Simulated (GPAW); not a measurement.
# Zn K-edge XANES of ZnS (F-43m), part 2 of 2

How does the Zn K edge of ZnS (F-43m) move when the bonds are compressed or stretched?

GPAW 26.7.0; X-ray absorption from dipole matrix elements to empty bands, plane-wave PAW LDA.

So far. Step 10 (Spectrum with FCH, Zn atom 1): The scaled spectrum changes by 3 % r.m.s. The highest intensity below 24 eV goes from 4.8 eV (2.05) to 5.0 eV (2.11).

The database entry behind the starting cell differs from later determinations by our own check (about 0.1 % short), so it need not match the best structure at ambient conditions.

## Step 12: Spectrum with FCH, Zn atom 1

Changed against the first core-hole run: volume scale from 1 to 1.06.

The input, xas.py:

```python
import numpy as np
from ase import Atoms
from ase.parallel import parprint, paropen
from gpaw import GPAW, PW, FermiDirac, Mixer, MixerDif, setup_paths
from gpaw.test import gen
setup_paths.insert(0, '.')
gen('Zn', name='fch1s', xcname='LDA', corehole=(1, 0, 1), write_xml=True)
from gpaw.mpi import world
world.barrier()

atoms = Atoms('Zn4S4',
    cell=[[0, -5.50998769, 0],
     [-5.50998769, 0, 0],
     [0, 0, -5.50998769]],
    scaled_positions=[[0.25, 0.25, 0.25],
     [0.75, 0.25, 0.75],
     [0.25, 0.75, 0.75],
     [0.75, 0.75, 0.25],
     [0, 0, 0],
     [0.5, 0, 0.5],
     [0, 0.5, 0.5],
     [0.5, 0.5, 0]],
    pbc=True)
atoms.calc = calc = GPAW(legacy_gpaw=True, mode=PW(430, force_complex_dtype=True), xc='LDA', setups={0: 'fch1s'},
    kpts={'size': (3, 3, 3), 'gamma': True}, occupations=FermiDirac(0.02),
    charge=0, mixer=Mixer(0.1, 5, 50), maxiter=150,
    convergence={'density': 0.0001, 'eigenstates': 1e-6}, txt='scf.txt')
energy = atoms.get_potential_energy() + calc.get_reference_energy()
ef = calc.get_fermi_level()
out = dict(energy=energy, fermi=ef, forces=atoms.get_forces().tolist())
parprint(f'all-electron energy {energy:.4f} eV, Fermi level {ef:.4f} eV')
ev = np.array([[calc.get_eigenvalues(k, s) for k in range(len(calc.get_ibz_k_points()))] for s in range(calc.get_number_of_spins())])
out['homo'], out['lumo'], out['counts'] = ev[ev < ef].max(), ev[ev > ef].min(), sorted(set((ev < ef).sum((0, 2)).tolist()))
out['filled'] = (ev[:, 0] < ef).sum(1).tolist()

from ase.units import Ha
from gpaw.xas import dipole_matrix_elements
nb = int(calc.get_number_of_electrons() / 2) + 102
top, nb = nb, nb + 8 + nb // 12
nscf = calc.fixed_density(kpts={'size': (5, 5, 5), 'gamma': True}, nbands=nb,
    convergence={'bands': top, 'eigenstates': 5e-3}, maxiter=60, txt='nscf.txt')
cell = atoms.cell.array
ops = [cell.T @ U.T @ np.linalg.inv(cell.T) for U in nscf.wfs.kd.symmetry.op_scc]
filled = [36]  # bands filled in the ground state, by spin
E = np.arange(-6, 34, 0.1)
fwhm = np.interp(E, [4, 25], [1.67, 3.5])
Y, X, zero, highest = 0, 0, 1e9, 1e9
for spin in range(nscf.get_number_of_spins()):
    wfs = nscf.wfs
    mine = wfs.bd.get_slice()  # this rank's bands
    A = dipole_matrix_elements(wfs.setups[0])
    eps = np.zeros((wfs.kd.nibzkpts, nb))
    d = np.zeros((3, A.shape[1], wfs.kd.nibzkpts, nb), complex)
    for kpt in wfs.kpt_u:
        if kpt.s == spin and 0 in kpt.P_ani:
            eps[kpt.k, mine] = kpt.eps_n * Ha
            d[:, :, kpt.k, mine] = (kpt.weight * wfs.nspins / 2) ** 0.5 * np.inner(A, kpt.P_ani[0])
    world.sum(eps)
    world.sum(d)
    T = np.einsum('amkn,bmkn->abkn', d, d.conj()).real
    T = sum(np.einsum('ai,ijkn,bj->abkn', R, T, R) for R in ops) / len(ops)
    empty = np.ones_like(eps, bool) & (np.arange(nb) >= filled[spin])
    zero, highest = min(zero, eps[empty].min()), min(highest, eps[:, top - 1].min())
    lines = [(eps, T, empty)] if spin == 0 else lines + [(eps, T, empty)]
for eps, T, empty in lines:
    f = np.einsum('aakn->akn', T).reshape(3, -1)
    x = eps.ravel() - zero
    w = np.interp(x, E, fwhm) / 2.35482
    g = np.exp(-0.5 * ((E[:, None] - x) / w) ** 2) / (w * (2 * np.pi) ** 0.5)
    Y = Y + (f * empty.ravel()) @ g.T
    X = X + (f * ~empty.ravel()) @ g.T
out.update(E=E.round(2).tolist(), xas=Y.tolist(), xes=X.tolist(), zero=zero, valid=highest - zero, nk=len(eps), nb=nb)
for i in range(0, len(E), 10):
    parprint(f'{E[i]:7.2f}', *(f'{v:10.3e}' for v in Y[:, i]))
import json
with paropen('out.json', 'w') as f:
    json.dump(out, f)
```

The run is started by

```
$ OMP_NUM_THREADS=1 mpirun -n 4 gpaw python xas.py
```

Wall time 37 s (4 MPI ranks of Intel Xeon Platinum 8488C (Sapphire Rapids), shared host); peak memory 0.29 GiB; 2.4 min of CPU time.

| E (eV) | first run | this run |
| --- | --- | --- |
| -2.0 | 0.00 | 0.00 |
| -1.0 | 0.00 | 0.00 |
| 0.0 | 0.02 | 0.01 |
| 1.0 | 0.18 | 0.12 |
| 2.0 | 0.65 | 0.51 |
| 3.0 | 1.13 | 1.08 |
| 4.0 | 1.68 | 1.63 |
| 5.0 | 2.04 | 2.17 |
| 6.0 | 1.40 | 1.64 |
| 7.0 | 0.83 | 0.92 |
| 8.0 | 0.89 | 0.92 |
| 9.0 | 0.99 | 0.99 |
| 10.0 | 0.86 | 0.83 |
| 11.0 | 0.89 | 0.88 |
| 12.0 | 1.01 | 1.03 |
| 13.0 | 1.03 | 1.04 |
| 14.0 | 1.01 | 1.00 |
| 15.0 | 0.97 | 0.96 |
| 16.0 | 0.99 | 0.97 |
| 17.0 | 1.02 | 0.99 |
| 18.0 | 0.97 | 0.93 |
| 19.0 | 0.89 | 0.86 |
| 20.0 | 0.84 | 0.81 |
| 21.0 | 0.79 | 0.76 |
| 22.0 | 0.75 | 0.75 |
| 23.0 | 0.77 | 0.79 |
| 24.0 | 0.81 | 0.83 |
| 25.0 | 0.84 | 0.87 |
| 26.0 | 0.87 | 0.91 |
| 27.0 | 0.92 | 0.95 |
| 28.0 | 0.98 | 0.99 |
| 29.0 | 1.01 | 0.96 |
| 30.0 | 0.96 | 0.84 |
| 31.0 | 0.82 | 0.71 |

The scaled spectrum changes by 7 % r.m.s. The highest intensity below 24 eV goes from 4.8 eV (2.05) to 5.0 eV (2.17).

The photon energy of the zero moves by -0.32 eV.

## Step 13: The volumes side by side

| volume | nearest distance (Å) | shift of the zero (eV) | maximum 1 (eV above own zero) | maximum 2 (eV above own zero) |
| --- | --- | --- | --- | --- |
| 0.94 | 2.292 | +0.38 | 4.6 | 13.6 |
| 0.97 | 2.316 | +0.18 | 4.8 | 13.2 |
| 1 | 2.340 | +0.00 | 4.8 | 12.8 |
| 1.03 | 2.363 | -0.17 | 5.0 | 12.6 |
| 1.06 | 2.386 | -0.32 | 5.0 | 12.6 |

The curves, each shifted by its zero's change so that they share one photon-energy axis, counted from the zero at V × 1:

| E (eV) | V × 0.94 | V × 0.97 | V × 1 | V × 1.03 | V × 1.06 |
| --- | --- | --- | --- | --- | --- |
| -2.0 | 0.00 | 0.00 | 0.00 | 0.00 | 0.00 |
| -1.0 | 0.00 | 0.00 | 0.00 | 0.00 | 0.00 |
| 0.0 | 0.01 | 0.02 | 0.02 | 0.02 | 0.03 |
| 1.0 | 0.16 | 0.17 | 0.18 | 0.19 | 0.20 |
| 2.0 | 0.60 | 0.62 | 0.65 | 0.68 | 0.71 |
| 3.0 | 1.02 | 1.07 | 1.13 | 1.18 | 1.23 |
| 4.0 | 1.51 | 1.60 | 1.68 | 1.77 | 1.86 |
| 5.0 | 1.94 | 1.99 | 2.04 | 2.08 | 2.12 |
| 6.0 | 1.46 | 1.43 | 1.40 | 1.37 | 1.34 |
| 7.0 | 0.83 | 0.82 | 0.83 | 0.84 | 0.86 |
| 8.0 | 0.79 | 0.84 | 0.89 | 0.94 | 0.97 |
| 9.0 | 0.98 | 1.00 | 0.99 | 0.97 | 0.94 |
| 10.0 | 0.93 | 0.89 | 0.86 | 0.83 | 0.82 |
| 11.0 | 0.87 | 0.87 | 0.89 | 0.91 | 0.94 |
| 12.0 | 0.96 | 0.98 | 1.01 | 1.03 | 1.04 |
| 13.0 | 1.01 | 1.02 | 1.03 | 1.03 | 1.03 |
| 14.0 | 1.03 | 1.02 | 1.01 | 1.00 | 0.98 |
| 15.0 | 1.00 | 0.99 | 0.97 | 0.96 | 0.95 |
| 16.0 | 0.98 | 0.98 | 0.99 | 0.99 | 0.98 |
| 17.0 | 1.03 | 1.03 | 1.02 | 1.00 | 0.97 |
| 18.0 | 1.05 | 1.01 | 0.97 | 0.94 | 0.90 |
| 19.0 | 0.97 | 0.93 | 0.89 | 0.87 | 0.84 |
| 20.0 | 0.90 | 0.86 | 0.84 | 0.81 | 0.79 |
| 21.0 | 0.84 | 0.81 | 0.79 | 0.77 | 0.75 |
| 22.0 | 0.79 | 0.76 | 0.75 | 0.75 | 0.76 |
| 23.0 | 0.76 | 0.76 | 0.77 | 0.79 | 0.81 |
| 24.0 | 0.77 | 0.79 | 0.81 | 0.83 | 0.84 |
| 25.0 | 0.81 | 0.82 | 0.84 | 0.86 | 0.88 |
| 26.0 | 0.83 | 0.85 | 0.87 | 0.90 | 0.92 |
| 27.0 | 0.87 | 0.89 | 0.92 | 0.95 | 0.97 |
| 28.0 | 0.92 | 0.95 | 0.98 | 0.99 | 0.99 |
| 29.0 | 0.98 | 1.01 | 1.01 | 0.98 | 0.93 |
| 30.0 | 1.04 | 1.01 | 0.96 | 0.88 | 0.80 |
| 31.0 | 1.00 | 0.91 | 0.82 | 0.74 | 0.68 |

## Step 14: Outcome

```yaml
absorber_and_edge: Zn K, atom 1 of the ground-state input (counted from 1)
surroundings: 4 S at 2.34 Å (tetrahedral, site symmetry -43m)
highest_intensity_below_24_ev: 4.8 eV above the zero, height 2.05
photon_energy_of_the_zero_with_the_added_terms: 9641.5 eV (raw 9672.3 eV; LDA puts this hole about 19 eV below PBE, itself good to a few eV)
```

From V × 0.94 to V × 1.06 the nearest distance grows by 0.094 Å and the zero moves by -0.70 eV. Above their own zero, the maxima move from 4.6 to 5.0 eV and from 13.6 to 12.6 eV. The one highest in energy moves most, in the direction that the rule ΔE·R² ≈ constant for scattering resonances gives. The Zn K edge of atom 1, with 4 S at 2.34 Å (tetrahedral, site symmetry -43m), has its highest intensity of the first 24 eV at 4.8 eV above the zero, near 9646 eV in photon energy (LDA puts this hole about 19 eV below PBE, itself good to a few eV), 2.0 times the mean level of the first 20 eV (Gaussian full width 1.67 eV up to 4 eV, rising linearly to 3.5 eV at 25 eV). The script folds with a Gaussian, whereas the core hole's own line is a Lorentzian, so the onset is too steep and the first peak too high. The holes are only 5.4 Å apart, so the shape is probably not converged with cell size; no larger cell was run here. The structure is a published determination, not relaxed.

[Logs are printed without paths, hosts, clocks, repeated set-up lines and the standing remarks that a program may print on its own settings, such as how far it seeks lower states.]

[Hosts, paths, dates, database ids (printed as entryN), source tags and the programs' standing remarks are cut or masked in the printed files.]

[Lists of maxima count a maximum above −3 eV only where it reaches 4 % of the highest in the window and stands out from its surroundings by 2 % of it (1.5 % where it reaches 55 %); shoulders and weaker maxima are passed over, and of the rest the first, up to two pre-edge ones and the few strongest are named.]
